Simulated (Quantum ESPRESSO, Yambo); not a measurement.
An input for Yambo 5.3.0 (PbI2 (P-3m1)):

```

```

```sh
(cd o/x.save; p2y > p2y.log; mv SAVE ../..); yambo > setup.log
```

The stored states that it reads are on a 12×12×8 mesh. The structure is trigonal, space group P-3m1 (No. 164). Conventional cell: a = 4.555 Å, b = 4.555 Å, c = 6.977 Å, α = 90.00°, β = 90.00°, γ = 120.00°. Nearest to Pb lie 6 I at 3.21 Å. I has 3 Pb at 3.21 Å nearest. Farther neighbours and most contacts between anions are not listed.

**Question.** Estimate wall time and host memory on 1 MPI rank of Arm Neoverse V2, shared host.

It took 18 s; on shared hardware allow 9 s to 36 s. Peak host memory was 0.4 GiB.

[Paths, hosts, dates, memory and timing lines, banners, echoed tables and standing remarks are left out of the program output.]

[Logs are printed without paths, hosts, clocks, repeated set-up lines and the standing remarks that a program may print on its own settings, such as how far it seeks lower states.]

[Runs of the session that timed out or met a known fault of the program may be left out.]

[Hosts, paths, dates, database ids (printed as entryN), source tags and the programs' standing remarks are cut or masked in the printed files.]

[This study's Quantum ESPRESSO runs used version 7.5.]
